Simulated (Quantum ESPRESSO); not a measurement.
# CaSe (Fm-3m): a volume series of phonon spectra, part 5 of 8

Aim: how the vibrations of CaSe shift with volume, and the expansion that follows.

What experiment has found for this phase:
- heat capacity C_P per formula unit 48.1 J/mol/K near room temperature (given in “High-Throughput Prediction of Finite-Temperature Properties using the Quasi-Harmonic Approximation”, 2016, arXiv:1603.06924)

Quantum ESPRESSO 7.5; DFT LDA, scalar-relativistic, plane waves, GBRV ultrasoft pseudopotentials.

So far. Step 4 (Self-consistent run): On a basis chosen for the relaxed cell the pressure is -0.005 GPa, small enough for phonons. Step 5 (Zone-centre response): The Born charges sum to zero within 0.041 e; the rest is removed before use. Acoustic frequencies in this log differ from zero by the error of the sum rule, which ph.x does not impose.

The database entry behind the starting cell differs from later determinations by our own check (0.1 to 0.3 % short, probably kX units), so it need not match the best structure at ambient conditions.

### Step 6. A displaced supercell

One atom (for the harmonic constants) or a pair of atoms (for the cubic ones) is moved by a few hundredths of an ångström; the forces on all atoms give a column of force constants. The threshold is tight because the forces are small.

System of this step: CaSe. Symmetry: Imm2, No. 44, orthorhombic system. The conventional cell has a = 8.191 Å, b = 11.584 Å, c = 8.191 Å, α = 90.00°, β = 90.00°, γ = 90.00°. Nearest to Ca lie 6 Se at 2.88 to 2.91 Å. Nearest to Ca lie 6 Se at 2.90 Å. Se has 6 Ca at 2.90 Å nearest. Farther neighbours and most contacts between anions are not listed.

disp-00001.in reads:

```
 &control
    calculation='scf',
    prefix='x',
    outdir='./tmp',
    pseudo_dir='./pseudo',
    tprnfor=.true.,
    disk_io='none',
 /
 &system
    ibrav=0,
    nat=16,
    ntyp=2,
    ecutwfc=40.0,
    ecutrho=240.0,
    occupations='fixed',
    nbnd=66,
 /
 &electrons
    conv_thr=1.0d-11,
    mixing_beta=0.7,
    electron_maxstep=100,
 /
ATOMIC_SPECIES
 Ca     40.0780  Ca.upf
 Se     78.9710  Se.upf
CELL_PARAMETERS angstrom
     0.000000000    5.791814040    5.791814040
     5.791814040    0.000000000    5.791814040
     5.791814040    5.791814040    0.000000000
ATOMIC_POSITIONS crystal
 Ca     0.002441745   0.000000000   0.000000000
 Ca     0.500000000   0.000000000   0.000000000
 Ca     0.000000000   0.500000000   0.000000000
 Ca     0.500000000   0.500000000   0.000000000
 Ca     0.000000000   0.000000000   0.500000000
 Ca     0.500000000   0.000000000   0.500000000
 Ca     0.000000000   0.500000000   0.500000000
 Ca     0.500000000   0.500000000   0.500000000
 Se     0.250000000   0.250000000   0.250000000
 Se     0.750000000   0.250000000   0.250000000
 Se     0.250000000   0.750000000   0.250000000
 Se     0.750000000   0.750000000   0.250000000
 Se     0.250000000   0.250000000   0.750000000
 Se     0.750000000   0.250000000   0.750000000
 Se     0.250000000   0.750000000   0.750000000
 Se     0.750000000   0.750000000   0.750000000
K_POINTS automatic
 3 3 3 0 0 0
```

Command:

```sh
OMP_NUM_THREADS=1 mpirun -n 4 pw.x -nk 4 -in disp-00001.in > disp-00001.out
```

The program printed:

```text
[banner, memory and clock lines left out]
Program PWSCF v.7.5

     Message from routine setup:
     using ibrav=0 with symmetry is DISCOURAGED, use correct ibrav instead

     G-vector sticks info

     bravais-lattice index     =            0
     lattice parameter (alat)  =      15.4785  a.u.
     unit-cell volume          =    2622.2278 (a.u.)^3
     number of atoms/cell      =           16
     number of atomic types    =            2
     number of electrons       =       128.00
     number of Kohn-Sham states=           66
     kinetic-energy cutoff     =      40.0000  Ry
     charge density cutoff     =     240.0000  Ry
     scf convergence threshold =      1.0E-11
     mixing beta               =       0.7000
     number of iterations used =            8  plain     mixing
     Exchange-correlation= SLA  PZ   NOGX NOGC
                           (   1   1   0   0   0   0   0)

     celldm(1)=  15.478486  celldm(2)=   0.000000  celldm(3)=   0.000000
     celldm(4)=   0.000000  celldm(5)=   0.000000  celldm(6)=   0.000000

     crystal axes: (cart. coord. in units of alat)
               a(1) = (   0.000000   0.707107   0.707107 )
               a(2) = (   0.707107   0.000000   0.707107 )
               a(3) = (   0.707107   0.707107   0.000000 )

     reciprocal axes: (cart. coord. in units 2 pi/alat)
               b(1) = ( -0.707107  0.707107  0.707107 )
               b(2) = (  0.707107 -0.707107  0.707107 )
               b(3) = (  0.707107  0.707107 -0.707107 )

     PseudoPot. # 1 for Ca read from file:
     ./pseudo/Ca.upf
     Pseudo is Ultrasoft + core correction, Zval = 10.0
     Using radial grid of  845 points,  6 beta functions with:
                l(1) =   0
                l(2) =   0
                l(3) =   1
                l(4) =   1
                l(5) =   2
                l(6) =   2
     Q(r) pseudized with  8 coefficients,  rinner =    1.500   1.500   1.500
                                                       1.500   1.500

     PseudoPot. # 2 for Se read from file:
     ./pseudo/Se.upf
     Pseudo is Ultrasoft + core correction, Zval =  6.0
     Using radial grid of  877 points,  6 beta functions with:
                l(1) =   0
                l(2) =   0
                l(3) =   1
                l(4) =   1
                l(5) =   2
                l(6) =   2
     Q(r) pseudized with  8 coefficients,  rinner =    1.300   1.300   1.300
                                                       1.300   1.300

     atomic species   valence    mass     pseudopotential
     Ca               10.00    40.07800     Ca( 1.00)
     Se                6.00    78.97100     Se( 1.00)

      4 Sym. Ops. (no inversion) found

   Cartesian axes

     site n.     atom                  positions (alat units)
         1        Ca     tau(   1) = (   0.0000000   0.0017266   0.0017266  )
         2        Ca     tau(   2) = (   0.0000000   0.3535534   0.3535534  )
         3        Ca     tau(   3) = (   0.3535534   0.0000000   0.3535534  )
         4        Ca     tau(   4) = (   0.3535534   0.3535534   0.7071068  )
         5        Ca     tau(   5) = (   0.3535534   0.3535534   0.0000000  )
         6        Ca     tau(   6) = (   0.3535534   0.7071068   0.3535534  )
         7        Ca     tau(   7) = (   0.7071068   0.3535534   0.3535534  )
         8        Ca     tau(   8) = (   0.7071068   0.7071068   0.7071068  )
         9        Se     tau(   9) = (   0.3535534   0.3535534   0.3535534  )
        10        Se     tau(  10) = (   0.3535534   0.7071068   0.7071068  )
        11        Se     tau(  11) = (   0.7071068   0.3535534   0.7071068  )
        12        Se     tau(  12) = (   0.7071068   0.7071068   1.0606602  )
        13        Se     tau(  13) = (   0.7071068   0.7071068   0.3535534  )
        14        Se     tau(  14) = (   0.7071068   1.0606602   0.7071068  )
        15        Se     tau(  15) = (   1.0606602   0.7071068   0.7071068  )
        16        Se     tau(  16) = (   1.0606602   1.0606602   1.0606602  )

     number of k points=     8
                       cart. coord. in units 2pi/alat
        k(    1) = (   0.0000000   0.0000000   0.0000000), wk =   0.0740741
        k(    2) = (   0.2357023   0.2357023  -0.2357023), wk =   0.2962963
        k(    3) = (   0.4714045   0.0000000  -0.0000000), wk =   0.1481481
        k(    4) = (  -0.0000000  -0.4714045   0.4714045), wk =   0.1481481
        k(    5) = (   0.2357023   0.2357023   0.2357023), wk =   0.2962963
        k(    6) = (   0.0000000   0.4714045  -0.0000000), wk =   0.2962963
        k(    7) = (  -0.4714045   0.0000000  -0.4714045), wk =   0.5925926
        k(    8) = (   0.0000000   0.4714045   0.4714045), wk =   0.1481481

     Dense  grid:   164337 G-vectors     FFT dimensions: (  80,  80,  80)

     Smooth grid:    89625 G-vectors     FFT dimensions: (  64,  64,  64)

     Initial potential from superposition of free atoms

     starting charge     127.9617, renormalised to     128.0000
     Starting wfcs are  112 randomized atomic wfcs

     per-process dynamical memory:   167.6 Mb

     Self-consistent Calculation

     iteration #  1     ecut=    40.00 Ry     beta= 0.70
     Davidson diagonalization with overlap
     ethr =  1.00E-02,  avg # of iterations =  2.0

     Threshold (ethr) on eigenvalues was too large:
     Diagonalizing with lowered threshold

     Davidson diagonalization with overlap
     ethr =  2.80E-04,  avg # of iterations =  2.0

     total energy              =    -947.16608298 Ry
     estimated scf accuracy    <       0.31991495 Ry

     iteration #  2     ecut=    40.00 Ry     beta= 0.70
     Davidson diagonalization with overlap
     ethr =  2.50E-04,  avg # of iterations =  3.1

     total energy              =    -947.23657781 Ry
     estimated scf accuracy    <       0.06257037 Ry

     iteration #  3     ecut=    40.00 Ry     beta= 0.70
     Davidson diagonalization with overlap
     ethr =  4.89E-05,  avg # of iterations =  3.5

     total energy              =    -947.24978146 Ry
     estimated scf accuracy    <       0.00150492 Ry

     iteration #  4     ecut=    40.00 Ry     beta= 0.70
     Davidson diagonalization with overlap
     ethr =  1.18E-06,  avg # of iterations =  4.4

     total energy              =    -947.25011253 Ry
     estimated scf accuracy    <       0.00066540 Ry

     iteration #  5     ecut=    40.00 Ry     beta= 0.70
     Davidson diagonalization with overlap
     ethr =  5.20E-07,  avg # of iterations =  4.4

     total energy              =    -947.25026740 Ry
     estimated scf accuracy    <       0.00000588 Ry

     iteration #  6     ecut=    40.00 Ry     beta= 0.70
     Davidson diagonalization with overlap
     ethr =  4.59E-09,  avg # of iterations = 14.6

     total energy              =    -947.25030409 Ry
     estimated scf accuracy    <       0.00000550 Ry

     iteration #  7     ecut=    40.00 Ry     beta= 0.70
     Davidson diagonalization with overlap
     ethr =  4.29E-09,  avg # of iterations =  2.1

     total energy              =    -947.25030489 Ry
     estimated scf accuracy    <       0.00000018 Ry

     iteration #  8     ecut=    40.00 Ry     beta= 0.70
     Davidson diagonalization with overlap
     ethr =  1.37E-10,  avg # of iterations =  6.2

     total energy              =    -947.25030444 Ry
     estimated scf accuracy    <       0.00000003 Ry

     iteration #  9     ecut=    40.00 Ry     beta= 0.70
     Davidson diagonalization with overlap
     ethr =  2.66E-11,  avg # of iterations =  2.2

     total energy              =    -947.25030445 Ry
     estimated scf accuracy    <          1.7E-09 Ry

     iteration # 10     ecut=    40.00 Ry     beta= 0.70
     Davidson diagonalization with overlap
     ethr =  1.32E-12,  avg # of iterations =  8.9

     total energy              =    -947.25030445 Ry
     estimated scf accuracy    <          4.5E-10 Ry

     iteration # 11     ecut=    40.00 Ry     beta= 0.70
     Davidson diagonalization with overlap
     ethr =  3.54E-13,  avg # of iterations =  2.0

     total energy              =    -947.25030445 Ry
     estimated scf accuracy    <          6.3E-11 Ry

     iteration # 12     ecut=    40.00 Ry     beta= 0.70
     Davidson diagonalization with overlap
     ethr =  1.00E-13,  avg # of iterations =  3.4

     End of self-consistent calculation

          k = 0.0000 0.0000 0.0000 ( 11191 PWs)   bands (ev):

   -32.7448 -32.7346 -32.7345 -32.7345 -32.7344 -32.7312 -32.7311 -32.7310
   -14.1552 -14.1552 -14.1552 -14.1551 -14.1064 -14.1064 -14.1064 -14.0370
   -14.0370 -14.0370 -14.0369 -14.0369 -14.0369 -14.0014 -14.0014 -14.0014
   -14.0014 -14.0014 -14.0014 -14.0013 -14.0013 -13.9911 -13.9911 -13.9911
    -5.6544  -5.0065  -5.0060  -5.0056  -4.8226  -4.8226  -4.8221  -4.8217
     2.8496   2.8497   2.8497   2.8498   3.7317   3.7317   3.7318   5.0739
     5.0742   5.0744   5.0745   5.0745   5.0746   5.0746   5.0746   5.4374
     5.4374   5.4376   5.4376   5.4377   5.4379   6.4402   6.4402   6.4403
     8.1452   8.1453

          k = 0.2357 0.2357-0.2357 ( 11201 PWs)   bands (ev):

   -32.7423 -32.7371 -32.7337 -32.7337 -32.7336 -32.7320 -32.7320 -32.7319
   -14.1324 -14.1323 -14.1323 -14.1153 -14.1005 -14.1003 -14.1003 -14.0472
   -14.0468 -14.0463 -14.0333 -14.0281 -14.0281 -14.0281 -14.0217 -14.0215
   -14.0211 -14.0103 -14.0103 -14.0103 -13.9988 -13.9988 -13.9937 -13.9937
    -5.4646  -5.0524  -4.9621  -4.9613  -4.9612  -4.8699  -4.8690  -4.8689
     3.2136   3.2137   3.2140   3.5088   3.7473   3.7474   3.7475   4.7966
     4.7974   4.8006   4.8281   4.8312   4.8318   5.1379   5.1574   5.1579
     5.1580   5.3251   5.3299   5.3385   5.3414   5.3460   5.9845   5.9846
     8.9496   8.9524

          k = 0.4714 0.0000-0.0000 ( 11206 PWs)   bands (ev):

[...]
8.4913   9.3607

          k =-0.0000-0.4714 0.4714 ( 11192 PWs)   bands (ev):

[...]
9.4845   9.4846

          k = 0.2357 0.2357 0.2357 ( 11201 PWs)   bands (ev):

[...]
8.9506   8.9524

          k = 0.0000 0.4714-0.0000 ( 11206 PWs)   bands (ev):

[...]
8.4912   9.3607

          k =-0.4714 0.0000-0.4714 ( 11192 PWs)   bands (ev):

[...]
9.4819   9.4872

          k = 0.0000 0.4714 0.4714 ( 11192 PWs)   bands (ev):

   -32.7388 -32.7371 -32.7371 -32.7337 -32.7336 -32.7320 -32.7320 -32.7319
   -14.1039 -14.1038 -14.1006 -14.1005 -14.0935 -14.0861 -14.0860 -14.0730
   -14.0718 -14.0542 -14.0542 -14.0412 -14.0412 -14.0248 -14.0247 -14.0162
   -14.0154 -14.0154 -14.0153 -14.0108 -14.0107 -14.0092 -14.0092 -13.9932
    -5.2227  -5.1358  -5.1352  -4.9626  -4.9607  -4.8714  -4.8712  -4.8696
     3.6400   3.6430   3.6828   3.6858   3.7798   3.8842   3.8848   4.1887
     4.2065   4.4538   4.4538   4.9076   4.9098   4.9542   4.9565   5.1144
     5.1144   5.1266   5.3314   5.3316   5.4927   5.5038   5.5649   5.5679
     9.4844   9.4846

     highest occupied, lowest unoccupied level (ev):     6.4403    8.1452

!    total energy              =    -947.25030445 Ry
     estimated scf accuracy    <          1.4E-12 Ry

     The total energy is the sum of the following terms:
     one-electron contribution =    -216.68004950 Ry
     hartree contribution      =     150.40045844 Ry
     xc contribution           =    -329.62527259 Ry
     ewald contribution        =    -551.34544080 Ry

     convergence has been achieved in  12 iterations

     Forces acting on atoms (cartesian axes, Ry/au):

     atom    1 type  1   force =     0.00000000   -0.00287874   -0.00287874
     atom    2 type  1   force =     0.00000000    0.00069879    0.00069879
     atom    3 type  1   force =     0.00056797   -0.00001764    0.00013079
     atom    4 type  1   force =    -0.00056797    0.00013079   -0.00001764
     atom    5 type  1   force =     0.00056797    0.00013079   -0.00001764
     atom    6 type  1   force =    -0.00056797   -0.00001764    0.00013079
     atom    7 type  1   force =    -0.00000000   -0.00043695   -0.00043695
     atom    8 type  1   force =     0.00000000    0.00042218    0.00042218
     atom    9 type  2   force =     0.00000001    0.00000746    0.00000746
     atom   10 type  2   force =    -0.00000584    0.00006986    0.00006986
     atom   11 type  2   force =     0.00000000    0.00086957    0.00006824
     atom   12 type  2   force =     0.00000000    0.00007133    0.00080465
     atom   13 type  2   force =    -0.00000000    0.00006824    0.00086957
     atom   14 type  2   force =     0.00000000    0.00080465    0.00007133
     atom   15 type  2   force =     0.00000584    0.00006986    0.00006986
     atom   16 type  2   force =    -0.00000001    0.00000746    0.00000746

     Total force =     0.004743     Total SCF correction =     0.000002
     Message from routine punch:
     Nothing written, as per user request (disk_io='none')
```

Elapsed: 1.7 min, on 4 MPI ranks of Arm Neoverse V1, shared host; 6.7 min of CPU time.

Force by atom:

```csv
atom,x (eV/Å),y (eV/Å),z (eV/Å),size
Ca1,0.000,-0.074,-0.074,0.105
Ca2,0.000,0.018,0.018,0.025
Ca3,0.015,0.000,0.003,0.015
Ca4,-0.015,0.003,0.000,0.015
Ca5,0.015,0.003,0.000,0.015
Ca6,-0.015,0.000,0.003,0.015
Ca7,0.000,-0.011,-0.011,0.016
Ca8,0.000,0.011,0.011,0.015
Se9,0.000,0.000,0.000,0.000
Se10,0.000,0.002,0.002,0.003
Se11,0.000,0.022,0.002,0.022
Se12,0.000,0.002,0.021,0.021
Se13,0.000,0.002,0.022,0.022
Se14,0.000,0.021,0.002,0.021
Se15,0.000,0.002,0.002,0.003
Se16,0.000,0.000,0.000,0.000
```

At this level the gap is 1.70 eV on the k-mesh of the self-consistent run, which can miss the band edges.

### Step 7. A displaced supercell

One atom (for the harmonic constants) or a pair of atoms (for the cubic ones) is moved by a few hundredths of an ångström; the forces on all atoms give a column of force constants. The threshold is tight because the forces are small.

disp-00002.in, as its differences from disp-00001.in of step 6:

```diff
@@ -30,3 +30,3 @@
 ATOMIC_POSITIONS crystal
- Ca     0.002441745   0.000000000   0.000000000
+ Ca     0.000000000   0.000000000   0.000000000
  Ca     0.500000000   0.000000000   0.000000000
@@ -38,3 +38,3 @@
  Ca     0.500000000   0.500000000   0.500000000
- Se     0.250000000   0.250000000   0.250000000
+ Se     0.252441745   0.250000000   0.250000000
  Se     0.750000000   0.250000000   0.250000000
```

Command:

```sh
OMP_NUM_THREADS=1 mpirun -n 4 pw.x -nk 4 -in disp-00002.in > disp-00002.out
```

The program printed:

```text
[banner, memory and clock lines left out]
Program PWSCF v.7.5

     Message from routine setup:
     using ibrav=0 with symmetry is DISCOURAGED, use correct ibrav instead

     G-vector sticks info

     bravais-lattice index     =            0
     lattice parameter (alat)  =      15.4785  a.u.
     unit-cell volume          =    2622.2278 (a.u.)^3
     number of atoms/cell      =           16
     number of atomic types    =            2
     number of electrons       =       128.00
[...]
atom    1 type  1   force =     0.00000088    0.00000774    0.00000774
     atom    2 type  1   force =     0.00000225    0.00007000    0.00007000
     atom    3 type  1   force =     0.00000000    0.00080232    0.00007328
[...]
atom   15 type  2   force =     0.00000000   -0.00007375   -0.00007375
     atom   16 type  2   force =     0.00000000    0.00022780    0.00022780

     Total force =     0.004532     Total SCF correction =     0.000005
     Message from routine punch:
     Nothing written, as per user request (disk_io='none')
[key lines of the parts left out:]
!    total energy              =    -947.25030332 Ry
convergence has been achieved in  13 iterations
```

Run time: 1.8 min. Hardware: 4 MPI ranks; 7.2 min of CPU time.

[end of part 5 of 8]

[Logs are printed without paths, hosts, clocks, repeated set-up lines and the standing remarks that a program may print on its own settings, such as how far it seeks lower states.]

[Hosts, paths, dates, database ids (printed as entryN), source tags and the programs' standing remarks are cut or masked in the printed files.]

[A step with changed settings may run another functional than the one named; its input shows which.]

[Of the runs on displaced cells, only some may be shown.]
